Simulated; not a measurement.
# Magnetic state of SiNi from several starts

Wanted: the moments of SiNi and the energy of each order that was tried.

Method: PBE; plane-wave spin-polarised DFT, collinear, PAW, self-consistent single point; PAW set soft_1.

**1. Starting point**

The structure is orthorhombic, space group Pnma (No. 62). The conventional cell has a = 5.173 Å, b = 3.338 Å, c = 5.605 Å, α = 90.00°, β = 90.00°, γ = 90.00°. Nearest to Si lie 6 Ni at 2.28 to 2.40 Å. Nearest to Ni lie 6 Si at 2.28 to 2.40 Å. Farther neighbours are not listed.

**2. Run 1 (ferro ++++)**

The density is converged from the given moments; the state reached depends on that start.

All moments start parallel, the simplest order.

Contents of input.yaml:

```yaml
crystal:
  lattice:
    - [5.1731, 0.0, 0.0]
    - [0.0, 3.3381, 0.0]
    - [0.0, 0.0, 5.6049]
  atoms:
    - { symbol: Si, position: [0.32128, 0.75, 0.0825] }
    - { symbol: Si, position: [0.17872, 0.25, 0.5825] }
    - { symbol: Si, position: [0.82128, 0.75, 0.4175] }
    - { symbol: Si, position: [0.67872, 0.25, 0.9175] }
    - { symbol: Ni, position: [0.00779, 0.25, 0.18752], spin: 1.0 }
    - { symbol: Ni, position: [0.49221, 0.75, 0.68752], spin: 1.0 }
    - { symbol: Ni, position: [0.50779, 0.25, 0.31248], spin: 1.0 }
    - { symbol: Ni, position: [0.99221, 0.75, 0.81248], spin: 1.0 }
magnetization:
  spin_polarized: true
kpoints:
  mp_grid: { grid: [6, 10, 6] }
hamiltonian:
  xc: pbe
  pseudopotentials: { kind: paw, paw: { folder: soft_1 } }
scf:
  occupations: { method: fermi_dirac, width: 0.05 }
  lower_state_search: "off"
checkpoint:
  write: ground.run
  compress: false
  write_wavefunctions: false
  write_every: 100000
```

Run with:

```console
$ dft run input.yaml --threads 4 --pin off --max-ram 15360MiB --backend cpu --events-out ev --progress --plain --runs-dir out
```

Numbers of over 12 decimals in the logs are rounded to 6 here.

The program printed:

```text
Engine: dft, aarch64-unknown-linux-gnu
Pseudopotentials: kind: paw
Pseudopotential: Si, paw, valence charge 4, recommended cutoff 420 eV (normal), soft_1/Si.paw
Pseudopotential: Ni, paw, valence charge 18, recommended cutoff 420 eV (normal), soft_1/Ni.paw
Functional definition: PBE
  parameter kappa = 0.804
  parameter beta = 0.066725
  exchange = pbe_x(kappa = kappa, mu = beta*pi^2/3)
  correlation = pbe_c(beta = beta)
Crystal: 8 atoms, lattice volume = 96.787 Å³
Basis set: ecut = 420 eV, 1905 PW (Γ)
Bands: 56, of which v1, the nominal top of the filled ones, is band 44 counted from 1 (43 counted from 0)
Symmetry: 8 space group operations
Space group: Pnma (ITA 62), of the structure as read, at distance tolerance 4.6e-5 Å
Magnetic group: BNS 62.441 (UNI 539), of the structure as read, at distance tolerance 4.6e-5 Å
k-points: 96 of 360
Non-local potential: Si, projectors of the file, l = 0: 2, l = 1: 2, l = 2: 1
Non-local potential: Ni, projectors of the file, l = 0: 3, l = 1: 2, l = 2: 3, l = 3: 1
PAW form: soft (Blöchl's): semilocal exchange-correlation on the pseudo side does not see the compensation charge
PAW one-centre angular grid: Si, 110 points (default); XC on 64 Gauss nodes
PAW one-centre angular grid: Ni, 590 points (default); XC on 64 Gauss nodes
Initial density: superposition of atomic densities (chi_scale 0.1, normalization cell)
Starting moments: Σ|m| = 4 μB on 4 of 8 sites
Initial wavefunctions: pseudopotential atomic-orbital guess
Functional: x = pbe(κ = 0.804, μ = 0.219515), c = pbe(β = 0.066725)
SCF iter   1: F=—  HF=-25907.228982 eV  |F-HF|=—  |Δ(HF+E_count)|=         —  Δρ=1.16e-1 (↑3.88e-2 ↓1.16e-1)  dr2=8.79e0  dr2_m=4.79e0  M=0.501 μB ∫|m|=0.997 μB  β_m=0.30  ethr=3.10e-3  ⟨swp⟩=6.7  Hψ=43095  notcnv=0  defer=29
preconditioner: auto → Kerker (q_TF=auto, 2.685 Å⁻¹)  [metal: Δε(μ)=0.043 eV  Ē_g=8.483 eV  σ=0.050 eV  W_gap=0.20  n_scr=38 (ndim 8)  ℏωp=28.2 eV  f_vac=0.000  D(μ)=1.81/eV (n_scr^D=8)]
spin=Collinear: Kerker preconditioning applied to the charge; magnetization (m = ρ↑ − ρ↓) channel mixes plain (no charge-response kernel on spin).
SCF iter   2: F=—  HF=-25906.479156 eV  |F-HF|=—  |Δ(HF+E_count)|=   7.50e-1  Δρ=6.88e-2 (↑6.88e-2 ↓4.31e-2)  dr2=1.45e0  dr2_m=2.44e0  M=0.476 μB ∫|m|=0.986 μB  β_m=0.30  ethr=3.10e-3  ⟨swp⟩=3.0  Hψ=18882  notcnv=0  defer=802
SCF iter   3: F=—  HF=-25906.337758 eV  |F-HF|=—  |Δ(HF+E_count)|=   1.41e-1  Δρ=4.73e-2 (↑4.02e-2 ↓4.73e-2)  dr2=1.18e0  dr2_m=1.54e0  M=0.361 μB ∫|m|=0.784 μB  β_m=0.30  ethr=1.64e-3  ⟨swp⟩=2.6  Hψ=16635  notcnv=0  defer=756
SCF iter   4: F=—  HF=-25906.052314 eV  |F-HF|=—  |Δ(HF+E_count)|=   2.85e-1  Δρ=3.83e-2 (↑3.83e-2 ↓2.38e-2)  dr2=1.79e-1  dr2_m=8.47e-1  M=0.330 μB ∫|m|=0.707 μB  β_m=0.30  ethr=1.34e-3  ⟨swp⟩=2.6  Hψ=17550  notcnv=0  defer=755
SCF iter   5: F=—  HF=-25906.091536 eV  |F-HF|=—  |Δ(HF+E_count)|=   3.92e-2  Δρ=2.82e-2 (↑2.82e-2 ↓2.16e-2)  dr2=4.27e-2  dr2_m=5.46e-1  M=0.256 μB ∫|m|=0.576 μB  β_m=0.30  ethr=2.04e-4  ⟨swp⟩=2.1  Hψ=13634  notcnv=0  defer=726
SCF iter   6: F=—  HF=-25906.115186 eV  |F-HF|=—  |Δ(HF+E_count)|=   2.37e-2  Δρ=2.06e-2 (↑1.92e-2 ↓2.06e-2)  dr2=1.09e-3  dr2_m=3.50e-1  M=0.199 μB ∫|m|=0.471 μB  β_m=0.30  ethr=4.85e-5  ⟨swp⟩=2.0  Hψ=20048  notcnv=0  defer=726
SCF iter   7: F=—  HF=-25906.136364 eV  |F-HF|=—  |Δ(HF+E_count)|=   2.12e-2  Δρ=1.75e-2 (↑1.43e-2 ↓1.75e-2)  dr2=6.52e-3  dr2_m=2.24e-1  M=0.156 μB ∫|m|=0.386 μB  β_m=0.30  ethr=1.24e-6  ⟨swp⟩=2.1  Hψ=17529  notcnv=0  defer=726
SCF iter   8: F=—  HF=-25906.151027 eV  |F-HF|=—  |Δ(HF+E_count)|=   1.47e-2  Δρ=1.35e-2 (↑1.19e-2 ↓1.35e-2)  dr2=1.81e-3  dr2_m=1.44e-1  M=0.124 μB ∫|m|=0.318 μB  β_m=0.30  ethr=1.24e-6  ⟨swp⟩=2.0  Hψ=19779  notcnv=0  defer=724
Mixer restart at iter 8: flushing history
spin-set hold released at iteration 8 (site moments contracting): the magnetisation degrees of freedom join the quasi-Newton model from the next iteration; the mixer history was flushed
SCF iter   9: F=—  HF=-25906.159007 eV  |F-HF|=—  |Δ(HF+E_count)|=   7.98e-3  Δρ=1.05e-2 (↑9.84e-3 ↓1.05e-2)  dr2=4.58e-4  dr2_m=9.22e-2  M=0.100 μB ∫|m|=0.262 μB  β_m=0.55  ethr=1.24e-6  ⟨swp⟩=2.1  Hψ=13621  notcnv=0  defer=724
SCF iter  10: F=—  HF=-25906.174190 eV  |F-HF|=—  |Δ(HF+E_count)|=   1.52e-2  Δρ=3.72e-3 (↑2.66e-4 ↓3.72e-3)  dr2=7.57e-3  dr2_m=3.34e-3  M=0.018 μB ∫|m|=0.063 μB  β_m=0.47  ethr=5.21e-7  ⟨swp⟩=3.0  Hψ=22510  notcnv=0  defer=720
SCF iter  11: F=—  HF=-25906.173625 eV  |F-HF|=—  |Δ(HF+E_count)|=   5.65e-4  Δρ=8.00e-4 (↑8.00e-4 ↓4.88e-4)  dr2=7.57e-4  dr2_m=9.17e-5  M=0.001 μB ∫|m|=0.021 μB  β_m=0.67  ethr=5.21e-7  ⟨swp⟩=2.5  Hψ=21100  notcnv=0  defer=720
SCF iter  12: F=—  HF=-25906.173799 eV  |F-HF|=—  |Δ(HF+E_count)|=   1.74e-4  Δρ=6.07e-4 (↑6.07e-4 ↓3.44e-4)  dr2=5.22e-4  dr2_m=2.68e-5  M=0.001 μB ∫|m|=0.011 μB  β_m=0.84  ethr=5.21e-7  ⟨swp⟩=1.0  Hψ=10161  notcnv=0  defer=720
SCF iter  13: F=—  HF=-25906.173782 eV  |F-HF|=—  |Δ(HF+E_count)|=   1.73e-5  Δρ=2.52e-5 (↑2.52e-5 ↓1.55e-5)  dr2=1.16e-6  dr2_m=6.67e-8  M=0.000 μB ∫|m|=0.001 μB  β_m=0.76  ethr=5.21e-7  ⟨swp⟩=1.5  Hψ=11722  notcnv=0  defer=720
SCF iter  14: F=—  HF=-25906.173776 eV  |F-HF|=—  |Δ(HF+E_count)|=   5.91e-6  Δρ=4.43e-5 (↑2.80e-5 ↓4.43e-5)  dr2=2.93e-6  dr2_m=9.94e-8  M=0.000 μB ∫|m|=0.001 μB  β_m=0.76  ethr=1.32e-9  ⟨swp⟩=2.0  Hψ=18599  notcnv=0  defer=718
iter 15 did not close the SCF: its close was put off for a magnetic moment that had not settled (scf_convergence_deferred on its scf_iter line)
SCF iter  15: F=-25906.173776 eV  HF=-25906.173776 eV  |F-HF|=8.73e-11  |Δ(HF+E_count)|=   2.38e-8  Δρ=1.71e-6 (↑1.71e-6 ↓1.58e-6)  dr2=3.88e-9  dr2_m=1.36e-9  M=0.000 μB ∫|m|=0.000 μB  β_m=0.88  ethr=1.14e-10  ⟨swp⟩=1.9  Hψ=29140  notcnv=0
iter 16 did not close the SCF: its close was put off for a magnetic moment that had not settled (scf_convergence_deferred on its scf_iter line)
SCF iter  16: F=-25906.173776 eV  HF=-25906.173776 eV  |F-HF|=2.40e-10  |Δ(HF+E_count)|=   4.29e-9  Δρ=6.37e-7 (↑6.37e-7 ↓3.12e-7)  dr2=2.24e-10  dr2_m=1.56e-10  M=0.000 μB ∫|m|=0.000 μB  β_m=0.94  ethr=4.40e-12  ⟨swp⟩=1.7  Hψ=28636  notcnv=0
SCF iter  17: F=-25906.173776 eV  HF=-25906.173776 eV  |F-HF|=1.09e-11  |Δ(HF+E_count)|=  3.89e-10  Δρ=1.14e-7 (↑1.14e-7 ↓6.06e-8)  dr2=2.62e-11  dr2_m=1.95e-12  M=-0.000 μB ∫|m|=0.000 μB  ethr=1.00e-12  ⟨swp⟩=1.1  Hψ=26779  notcnv=0
WARN: the starting moments were not kept: the SCF closed with an absolute magnetisation of 2.3e-6 μB, where they sum to 4 μB in size (4 sites). That is at most 0.1 of that sum. Measured as dr2_m measures the in/out step, that magnetisation stands 8.0e-13 eV from none, at or under the dr2_threshold of 1.0e-7 eV: it is no larger than a step whose dr2_m would equal this threshold. The system may hold no moment; this SCF [...]
SCF 1 converged in 17 iterations: F = -25906.173776 eV  dr2 = 2.62e-11
  greatest PAW one-centre occupation: 1.000 electrons in one spin orbital (limit 2), on the Ni atom at site 6 (counted from 0), in its partial waves of l = 1
SCF converged after 17 iterations
Magnetization: -0.0000 μB (44.0000 up, 44.0000 down)
Absolute magnetization: 0.0000 μB (∫|ρ↑−ρ↓|, with the PAW one-centre terms)
Spin contamination: 0.0000 ħ² per cell (⟨S²⟩ above its minimum at these occupations)
Per-site moments (μB) at R_I (Å): [(3.940664634023791e-8, 0.939591), (3.9406646224310156e-8, 0.939591), (3.9406646206720253e-8, 0.939591), (3.940664644212371e-8, 0.939591), (-2.3799762196909012e-7, 0.939591), (-2.3799762192145788e-7, 0.939591), (-2.3799762205725081e-7, 0.939591), (-2.379976219657554e-7, 0.939591)]
Free energy (F): -25906.173776 eV
Harris-Foulkes:  -25906.173776 eV  (|F-HF|=1.09e-11)
Internal energy: -25906.155770 eV  (E = F + TS)
E sigma→0 (E₀):  -25906.164773 eV
Entropy (-TS):   -0.018006 eV (-2.251 meV/atom)
Fermi energy:    14.620551 eV
--- Per-component energies (eV) ---
  E_band       = -1312.334286
  E_kinetic    = 1542.022326
  E_local      = -15034.873562  (includes V_loc(G=0)·N_el)
  E_nonlocal   = -392.141225
  E_hartree    = 7876.719133
  E_xc         = -686.944452
  E_vxc        = -786.690468  (∫ρ·V_xc dr)
  E_paw        = -8667.826227  (= ΣΔE_a)
  E_vpaw       = -2394.092739  (= ΣTr[D̂ρ^β])
  E_aug_tail   = 0.003777  (compensation charges beyond the density's cutoff)
  E_ewald      = -10543.115540
  E_smearing   = -0.018006  (= −TS)
  E_closure    = -0.000000  (closes the sum)
  Σ components = -25906.173776   (vs F -25906.173776, Δ=0.00e0)
```

Wall time 21 s (4 threads of Arm Neoverse V2, shared host); peak memory 0.87 GiB.

The site moment vanishes on all atoms.

The run ends non-magnetic by the rule used here (no moment over 0.15 μB; the largest is 0.000).

**3. Order 2, typed as antiferro +−−+**

Opposed moments come next; the k mesh has the same density, so that energies compare.

input.yaml, the sections that differ from step 2:

```yaml
crystal:
  lattice:
    - [5.1731, 0.0, 0.0]
    - [0.0, 3.3381, 0.0]
    - [0.0, 0.0, 5.6049]
  atoms:
    - { symbol: Si, position: [0.32128, 0.75, 0.0825] }
    - { symbol: Si, position: [0.17872, 0.25, 0.5825] }
    - { symbol: Si, position: [0.82128, 0.75, 0.4175] }
    - { symbol: Si, position: [0.67872, 0.25, 0.9175] }
    - { symbol: Ni, position: [0.00779, 0.25, 0.18752], spin: 1.0 }
    - { symbol: Ni, position: [0.49221, 0.75, 0.68752], spin: -1.0 }
    - { symbol: Ni, position: [0.50779, 0.25, 0.31248], spin: -1.0 }
    - { symbol: Ni, position: [0.99221, 0.75, 0.81248], spin: 1.0 }
output:
  write_density: true
  write_potential: true
  elf: true
  volumetric_format: npy
# magnetization, kpoints, hamiltonian, scf, checkpoint: as in step 2
```

The program printed:

```text
[...]
Crystal: 8 atoms, lattice volume = 96.787 Å³
Basis set: ecut = 420 eV, 1905 PW (Γ)
Bands: 56, of which v1, the nominal top of the filled ones, is band 44 counted from 1 (43 counted from 0)
Symmetry: 4 space group operations
[...]
k-points: 120 of 360
[...]
Starting moments: Σ|m| = 4 μB on 4 of 8 sites
Starting magnetic order: altermagnet, d-wave, planar spin-momentum locking; spin-degenerate planes through Γ normal to [0 0 1], [1 0 0] of the run's lattice
[...]
SCF iter   1: F=—  HF=-25907.253505 eV  |F-HF|=—  |Δ(HF+E_count)|=         —  Δρ=8.50e-2 (↑8.50e-2 ↓8.50e-2)  dr2=8.75e0  dr2_m=4.55e0  M=0.000 μB ∫|m|=0.990 μB  β_m=0.30  ethr=3.10e-3  ⟨swp⟩=6.1  Hψ=52999  notcnv=0  defer=78
[...]
SCF iter  18: F=-25906.173776 eV  HF=-25906.173776 eV  |F-HF|=1.46e-11  |Δ(HF+E_count)|=   2.54e-9  Δρ=4.21e-7 (↑2.94e-7 ↓4.21e-7)  dr2=1.61e-10  dr2_m=6.69e-11  M=-0.000 μB ∫|m|=0.000 μB  ethr=1.16e-11  ⟨swp⟩=1.3  Hψ=33267  notcnv=0
[...]
SCF 1 converged in 18 iterations: F = -25906.173776 eV  dr2 = 1.61e-10
[...]
SCF converged after 18 iterations
Magnetization: -0.0000 μB (44.0000 up, 44.0000 down)
Absolute magnetization: 0.0000 μB (∫|ρ↑−ρ↓|, with the PAW one-centre terms)
[...]
Per-site moments (μB) at R_I (Å): [(-3.3769362196425305e-8, 0.939591), (6.041548432362131e-8, 0.939591), (6.041548448670872e-8, 0.939591), (-3.3769362243112424e-8, 0.939591), (1.5165607313961696e-6, 0.939591), (-1.6746176044168325e-6, 0.939591), (-1.6746176042965828e-6, 0.939591), (1.5165607312712805e-6, 0.939591)]
Free energy (F): -25906.173776 eV
[...]
Internal energy: -25906.155770 eV  (E = F + TS)
E sigma→0 (E₀):  -25906.164773 eV
Entropy (-TS):   -0.018006 eV (-2.251 meV/atom)
Fermi energy:    14.620552 eV
[...]
--- Band table (eV; the first three rows and the last of 240) ---
  k-point 0 ↑: bands = [... 40 lower, 12.7508, 13.4508, 13.6127, 13.6420, 15.1718, 15.8493, 17.9958, 18.6483, ... 8 higher]
  k-point 1 ↑: bands = [... 40 lower, 12.9427, 13.3312, 13.6267, 14.0038, 15.3711, 16.1987, 17.5066, 18.5778, ... 8 higher]
  k-point 2 ↑: bands = [... 40 lower, 13.0428, 13.1622, 13.7797, 14.7646, 15.2973, 16.6127, 17.0186, 17.9402, ... 8 higher]
  k-point 119 ↓: bands = [... 40 lower, 12.7584, 12.7584, 12.7584, 12.7584, 17.1562, 17.1562, 17.1562, 17.1562, ... 8 higher]
```

The job ended after 31 s (4 threads; peak memory 1 GiB; 2.1 min of CPU time).

The site moment vanishes on all atoms.

The run ends non-magnetic by the rule used here (no moment over 0.15 μB; the largest is 0.000).

Valence density in the ac plane at fractional y = 0.250, with atoms of Si and Ni within 0.2 Å of it. It is the smooth field of the valence electrons, not physical close to the nuclei.

Values in e/Å³, 15 rows by 14 columns, each cell a mean:
```
 0  0  0  0  0  0  0  0  0  0  0  0  0  0
 0  0  0  0  0  0  0  0  0  0  0  0  0  0
 0  0  0  0  0  0  0  0  0  0  0  0  0  0
 0  0  0  0  0  0  0  0  0  0  0  0  0  0
 0  0  0  0  0  0  0  0  0  0  0  0  0  0
 0  0  0  0  0  0  0  0  0  0  0  0  0  0
 0  0  0  0  0  0  0  0  0  0  0  0  0  0
 0  0  0  0  0  0  1  1  0  0  0  0  0  0
 0  0  0  0  0  1  3  6  2  1  0  0  0  0
 1  1  0  0  0  2 16 34 11  1  0  0  0  1
 7  3  1  0  0  2 18 39 12  1  0  0  1  4
39 12  1  0  0  1  4  7  3  1  0  0  2 18
35 11  1  0  0  0  1  1  1  0  0  0  2 16
 5  2  1  0  0  0  0  0  0  0  0  0  1  3
 0  0  0  0  0  0  0  0  0  0  0  0  0  0
```
Columns run along a (5.2 Å), rows up along c (5.6 Å). Atoms in or near the plane, at fractional coordinates: Si at (0.18, 0.58), Si at (0.68, 0.92), Ni at (0.01, 0.19), Ni at (0.51, 0.31).

ELF in the ac plane at fractional y = 0.250, with atoms of Si and Ni within 0.2 Å of it. It is the smooth field of the valence electrons, not physical close to the nuclei.

Ten even steps from '0' (0.07) to '9' (0.92), each cell a mean:
```
11000034333664
21000035343564
23321136543553
46543334554323
65435532332113
53435642100003
53346631100003
66557411111113
46765223212223
12342169511211
42121179511212
95112124212117
95112111234216
32122234677522
11111136645741
```
Columns run along a (5.2 Å), rows up along c (5.6 Å). Atoms in or near the plane, at fractional coordinates: Si at (0.18, 0.58), Si at (0.68, 0.92), Ni at (0.01, 0.19), Ni at (0.51, 0.31).

**4. Run 3 (antiferro ++−−)**

A self-consistent run from these starting moments shows which magnetic state they lead to.

input.yaml, the sections that differ from step 3:

```yaml
crystal:
  lattice:
    - [5.1731, 0.0, 0.0]
    - [0.0, 3.3381, 0.0]
    - [0.0, 0.0, 5.6049]
  atoms:
    - { symbol: Si, position: [0.32128, 0.75, 0.0825] }
    - { symbol: Si, position: [0.17872, 0.25, 0.5825] }
    - { symbol: Si, position: [0.82128, 0.75, 0.4175] }
    - { symbol: Si, position: [0.67872, 0.25, 0.9175] }
    - { symbol: Ni, position: [0.00779, 0.25, 0.18752], spin: 1.0 }
    - { symbol: Ni, position: [0.49221, 0.75, 0.68752], spin: 1.0 }
    - { symbol: Ni, position: [0.50779, 0.25, 0.31248], spin: -1.0 }
    - { symbol: Ni, position: [0.99221, 0.75, 0.81248], spin: -1.0 }
# magnetization, kpoints, hamiltonian, scf, checkpoint: as in step 3
# output: removed
```

The program printed:

```text
[...]
Crystal: 8 atoms, lattice volume = 96.787 Å³
Basis set: ecut = 420 eV, 1905 PW (Γ)
Bands: 56, of which v1, the nominal top of the filled ones, is band 44 counted from 1 (43 counted from 0)
[... 1 set-up line as in the run before ...]
[...]
k-points: 96 of 360 (time reversal used)
[...]
Starting moments: Σ|m| = 4 μB on 4 of 8 sites
[...]
Free energy (F): -25906.173776 eV
[...]
Internal energy: -25906.155770 eV  (E = F + TS)
E sigma→0 (E₀):  -25906.164773 eV
Entropy (-TS):   -0.018006 eV (-2.251 meV/atom)
Fermi energy:    14.620552 eV
[...]
[key lines of the parts left out:]
SCF converged after 18 iterations
Magnetization: -0.0000 μB (44.0000 up, 44.0000 down)
```

It took 39 s on 4 threads; peak memory 0.88 GiB.

The site moment vanishes on all atoms.

The run ends non-magnetic by the rule used here (no moment over 0.15 μB; the largest is 0.000).

**5. Start 4: antiferro +−+−**

Edit input.yaml of step 4 so:

```diff
@@ -11,4 +11,4 @@
     - { symbol: Ni, position: [0.00779, 0.25, 0.18752], spin: 1.0 }
-    - { symbol: Ni, position: [0.49221, 0.75, 0.68752], spin: 1.0 }
-    - { symbol: Ni, position: [0.50779, 0.25, 0.31248], spin: -1.0 }
+    - { symbol: Ni, position: [0.49221, 0.75, 0.68752], spin: -1.0 }
+    - { symbol: Ni, position: [0.50779, 0.25, 0.31248], spin: 1.0 }
     - { symbol: Ni, position: [0.99221, 0.75, 0.81248], spin: -1.0 }
```

The program printed:

```text
[...]
Crystal: 8 atoms, lattice volume = 96.787 Å³
Basis set: ecut = 420 eV, 1905 PW (Γ)
Bands: 56, of which v1, the nominal top of the filled ones, is band 44 counted from 1 (43 counted from 0)
[... 1 set-up line as in the run before ...]
[...]
k-points: 96 of 360 (time reversal used)
[...]
Starting moments: Σ|m| = 4 μB on 4 of 8 sites
[...]
Free energy (F): -25906.173776 eV
[...]
Internal energy: -25906.155770 eV  (E = F + TS)
E sigma→0 (E₀):  -25906.164773 eV
Entropy (-TS):   -0.018006 eV (-2.251 meV/atom)
Fermi energy:    14.620551 eV
[...]
[key lines of the parts left out:]
SCF converged after 18 iterations
Magnetization: -0.0000 μB (44.0000 up, 44.0000 down)
```

Wall time 38 s (4 threads); peak memory 0.88 GiB; 2.5 min of CPU time.

The run ends non-magnetic by the rule used here (no moment over 0.15 μB; the largest is 0.000).

**6. Results**

| Quantity | Value |
| --- | --- |
| lowest state found | non-magnetic |
| starts that kept a moment | 0 of 4 |

In words: None of the 4 starts keeps a moment, so these runs find no magnetism at this level; orders in larger cells may still exist. The runs' energies spread over under 0.001 meV an atom.

To bear in mind: Only free energies at a smearing of 0.05 eV are compared; with states at the Fermi level the differences shift at zero width. Only 1 distinct collinear end states were compared; further patterns, canted and longer-period orders are not in the ranking. The cell is a database entry; whether it is the phase that this substance takes at low temperature was not checked, so the results belong to this structure alone. The program's own search for lower states was off in the run that this rests on.

[Logs and program files are shortened in this print: banners, set-up blocks, solver, clock and traceback lines can be left out without a mark of their own.]

[Logs are printed without paths, hosts, clocks, repeated set-up lines and the standing remarks that a program may print on its own settings, such as how far it seeks lower states.]

[Hosts, paths, dates, database ids (printed as entryN), source tags and the programs' standing remarks are cut or masked in the printed files.]

[Where a cell is said to come from a database of computed structures, the database is the Materials Project.]
